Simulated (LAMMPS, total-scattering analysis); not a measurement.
**Assigning the peaks of a pair distribution function**

The sample: 85SiO2-5ZnO-3K2O-7Fe2O3 (mol %) (Si 27.6, Zn 1.7, K 2.0, Fe 4.3, O 64.4 atom %) at 300 K, zero pressure, ρ₀ = 0.0742 Å⁻³. The data come from classical molecular dynamics (LAMMPS) with the Morse and Coulomb pair potential with partial charges (Pedone, Malavasi, Menziani, Cormack and Segre, J. Phys. Chem. B 110, 11780 (2006)). The average runs over 8.0 ps of 601 atoms. It is rigid on the time of the run, a glass quenched from the melt; how it was made: 601 atoms placed at random at 2.48 g/cm^3, melted at 3500 K for 8 ps, cooled at 200 K/ps.

S(Q) is the Faber–Ziman total, Σ ci cj fi fj (Sij − 1)/⟨f⟩² + 1. Below 4 Å⁻¹ the partials are summed on the cell's own reciprocal vectors (from 0.31 Å⁻¹) and folded with a Gaussian of σ = 0.07 Å⁻¹; above it they are transforms of g(r) out to 10.0 Å, tapered over the last 40 %. X-rays take neutral-atom form factors, neutrons coherent lengths (Si 4.15071, Zn 5.68, K 3.67, Fe 9.45, O 5.8037 fm). G(r) = 4πrρ₀[g(r) − 1] carries the resolution of a Lorch-windowed transform up to 22 Å⁻¹. The patterns are simulated, not measured. The potential has fixed partial charges and no three-body term, so angles and changes of cation coordination with composition are its weak points, and some glasses come out too dense.

```tsv
Q (Å⁻¹)	X-ray	neutron
0.6	0.32	0.41
0.9	0.12	0.26
1.2	0.18	0.35
1.5	0.65	0.75
1.8	1.26	0.99
2.1	1.08	0.75
2.4	0.91	0.50
2.7	0.53	0.98
3.0	0.58	1.03
3.3	0.67	0.88
3.6	0.77	0.81
3.9	0.98	0.90
4.2	1.20	0.96
4.5	1.39	1.08
4.8	1.37	1.24
5.1	1.17	1.37
5.4	0.97	1.29
5.7	0.90	1.04
6.0	0.92	0.86
6.3	0.94	0.79
6.6	0.93	0.77
6.9	0.90	0.79
7.2	0.85	0.89
7.5	0.89	1.05
7.8	1.03	1.16
8.1	1.10	1.14
8.4	1.12	1.07
8.7	1.11	1.01
9.0	1.07	0.99
9.3	1.02	1.00
9.6	0.98	1.01
9.9	0.99	1.03
10.2	0.99	1.03
10.5	0.97	0.99
10.8	0.95	0.94
11.1	0.92	0.90
11.4	0.92	0.89
11.7	0.95	0.94
12.0	1.02	1.02
```

G(r):

```csv
r (Å),X-ray,neutron
1.0,-0.95,-0.95
1.1,-1.03,-1.02
1.2,-1.10,-1.09
1.3,-1.28,-1.32
1.4,-0.64,-0.79
1.5,1.38,1.13
1.6,2.82,2.55
1.7,1.91,1.68
1.8,0.13,-0.10
1.9,-0.49,-0.73
2.0,-0.49,-0.75
2.1,-0.89,-1.16
2.2,-1.34,-1.66
2.3,-1.54,-1.74
2.4,-1.46,-0.90
2.5,-1.04,0.83
2.6,-0.68,2.09
2.7,-0.78,1.70
2.8,-0.89,0.34
2.9,-0.41,-0.53
3.0,0.54,-0.57
3.1,1.25,-0.38
3.2,1.24,-0.33
3.3,0.74,-0.40
3.4,0.20,-0.42
3.5,-0.13,-0.36
3.6,-0.19,-0.24
3.7,-0.05,-0.12
3.8,0.16,0.01
3.9,0.35,0.14
4.0,0.53,0.28
4.1,0.71,0.45
4.2,0.76,0.54
4.3,0.62,0.43
4.4,0.36,0.18
4.5,0.16,0.03
4.6,0.03,0.07
4.7,-0.06,0.21
4.8,-0.11,0.36
4.9,-0.13,0.50
5.0,-0.17,0.55
5.1,-0.23,0.50
5.2,-0.26,0.33
5.3,-0.26,0.07
5.4,-0.24,-0.19
5.5,-0.16,-0.35
5.6,-0.03,-0.38
5.7,0.09,-0.36
5.8,0.11,-0.33
5.9,0.06,-0.29
6.0,-0.04,-0.23
```

Q: Assign the low-r maxima. Which coordination numbers can be read off, and what are they?

Each pair enters with the weight ci cj fi fj (2 − δij)/⟨f⟩², taking f = Z for X-rays at Q = 0: O–O 0.22 / 0.47; Si–O 0.33 / 0.29; Si–Si 0.12 / 0.04; Fe–O 0.10 / 0.10; Si–Fe 0.07 / 0.03; Zn–O 0.04 / 0.02; K–O 0.03 / 0.02; Si–Zn 0.03 / 0.01 (X-ray / neutron).

| radiation | maximum (Å) | G (Å⁻²) | pairs that make it (share of the curvature of G, each pair at the same resolution) |
| --- | --- | --- | --- |
| X-ray | 1.61 | 2.89 | Si–O 100 % |
| X-ray | 2.62 | -0.65 | O–O 93 % |
| X-ray | 3.15 | 1.34 | Si–Si 83 % |
| X-ray | 4.18 | 0.77 | Si–O 88 % |
| neutron | 1.61 | 2.63 | Si–O 100 % |
| neutron | 2.62 | 2.19 | O–O 98 % |
| neutron | 4.20 | 0.55 | Si–O 86 %, Fe–O 13 % |

The first shell (Si–O, 1.61 Å) shares its range with Fe–O (1.92 Å) and Zn–O (1.93 Å), so its area is a weighted sum. The maxima can be assigned, but 2 totals can't separate 15 partials, so the counts below come from the model itself.

From the coordinates:

```
 pair  first peak (Å)  g there  first minimum (Å)  g there                    neighbours
 Si–O            1.61     18.9               2.06     0.00    4.0 O per Si, 1.7 Si per O
 Fe–O            1.92      7.1               2.68     0.28    5.2 O per Fe, 0.3 Fe per O
 Zn–O            1.93      6.4               2.44     0.24    3.6 O per Zn, 0.1 Zn per O
  O–O            2.60      4.9               3.82     0.64                          10.2
  K–O            2.85      2.0               3.46     0.80      7.1 O per K, 0.2 K per O
Fe–Fe            2.97      7.4               3.57     1.14                           1.3
Si–Zn            3.08      2.9               3.92     0.62  0.3 Zn per Si, 5.2 Si per Zn
Si–Si            3.13      4.9               3.48     0.11                           3.4
Zn–Fe            3.18      7.3               4.04     0.59  1.9 Fe per Zn, 0.7 Zn per Fe
Si–Fe            3.31      3.6               4.02     0.53  0.9 Fe per Si, 5.7 Si per Fe
```

Bonded neighbours (only these pairs count: cutoffs Si–O 2.06 Å, Zn–O 2.44 Å, K–O 3.46 Å, Fe–O 2.68 Å): Si: 4 100 %; Zn: 3 48 %, 4 52 %; K: 3 2.1 %, 4 8.3 %, 5 12 %, 6 12 %, 7 27 %, 8 19 %, 9 4.2 %, 10 6.2 %, 11 6.2 %, 12 2.1 %; Fe: 4 11 %, 5 64 %, 6 23 %, 7 1.9 %; O: 2 66 %, 3 31 %, 4 3.4 %. For K–O and Fe–O g doesn't fall to zero at the cutoff, so those shares hang on where it is put. Bridging oxygens per network former of four or fewer bonds: Si: Q1 1.2 %, Q2 6.6 %, Q3 42 %, Q4 50 %. Oxygen by network formers bound (Si, B, P, Ge and Al count): none 1.6 %, one 25 %, two 73 %. O–Si–O peak at 106°, Si–O–Si peak at 148° and O–Zn–O peak at 104°. These counts come from 4 frames.

Unlike atoms are nearest: the pair functions peak at 1.61 Å (Si–O) and 2.60 Å (O–O). The ratio of these peaks, 1.62 (±0.04), compares with 1.73 for a triangle, 1.63 for a tetrahedron and 1.41 for an octahedron, and Si has 4.0 anions. The weights that differ most between the probes (X-ray, neutron): O–O 0.22 and 0.47, Si–Si 0.12 and 0.04 and Si–O 0.33 and 0.29. At 2.85 Å⁻¹ neutrons show a peak (1.05) where X-rays give 0.52: term by term, w(S − 1) with f = Z as a rough X-ray weight: O–O +0.95 against +0.44, Si–O -0.83 against -0.94 and Si–Si +0.06 against +0.18 (neutron against X-ray).

The run (LAMMPS, dynamics of 19625 steps in all, K12Zn10Fe26Si166O387, 601 atoms) took 56 s on 1 thread of Arm Neoverse V1, shared host.

[Logs are printed without paths, hosts, clocks, repeated set-up lines and the standing remarks that a program may print on its own settings, such as how far it seeks lower states.]
